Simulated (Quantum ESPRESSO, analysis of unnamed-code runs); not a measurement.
Entries from a set of simulations; values are calculated unless marked as measured.

### Vibrations at H_i in CaWO4 (I4_1/a) from displaced atoms (Quantum ESPRESSO)

The cell holds 49 atoms: 8 Ca, 8 W, 32 O and 1 H. Cell: a = 7.384 Å, b = 7.384 Å, c = 11.224 Å, α = 90.0°, β = 90.0°, γ = 90.0°. It derives from CaWO4. Nearest the centre at fractional (0.272, 0.349, 0.293): O29 at 0.61 Å, H49 at 1.22 Å, W9 at 1.31 Å, O25 at 2.36 Å, O33 at 2.37 Å, O37 at 2.41 Å, O23 at 2.61 Å, O46 at 2.69 Å. The cell carries charge +1.

* method: Quantum ESPRESSO plane-wave DFT, PBEsol, GBRV 1.5 PBEsol potentials; relaxation of all atoms of a defect supercell at fixed charge in a uniform background (and 2 further levels or steps)
* program: Quantum ESPRESSO 7.5 and analysis of the unnamed code runs 0.2.0
* settings of one run: cutoff 612.256 eV, 200 bands, valence Ca: 10.0, O: 6.0, W: 14.0, H: 1.0 e, potential kinds Ca: us, O: us, W: us, H: us
* cost: 19 runs, 44 min in all on 4 MPI ranks of Arm Neoverse V2, shared host (the runs of this entry)
* notes: The cell carries charge +1 in a uniform background. The program’s warnings: negative rho. Limits: harmonic modes at zero temperature, one cell at the zone centre, and PBEsol’s own bond lengths, which move frequencies by a few per cent; hydrogen in a bridge or a short hydrogen bond is strongly anharmonic, and modes on the outer displaced atoms depend on the cut.
* atoms displaced: 3
* highest modes: 2772, 1237, 755, 714 cm⁻¹
* highest mode lies on: H49, share 0.94

The highest mode lies at 2772 cm⁻¹, with a share of 0.94 on H49. In the relaxed cell the nearest neighbours of H49 are O29 at 1.04 Å, O23 at 1.56 Å and W9 at 2.23 Å.

[Hosts, paths, dates, database ids (printed as entryN), source tags and the programs' standing remarks are cut or masked in the printed files.]
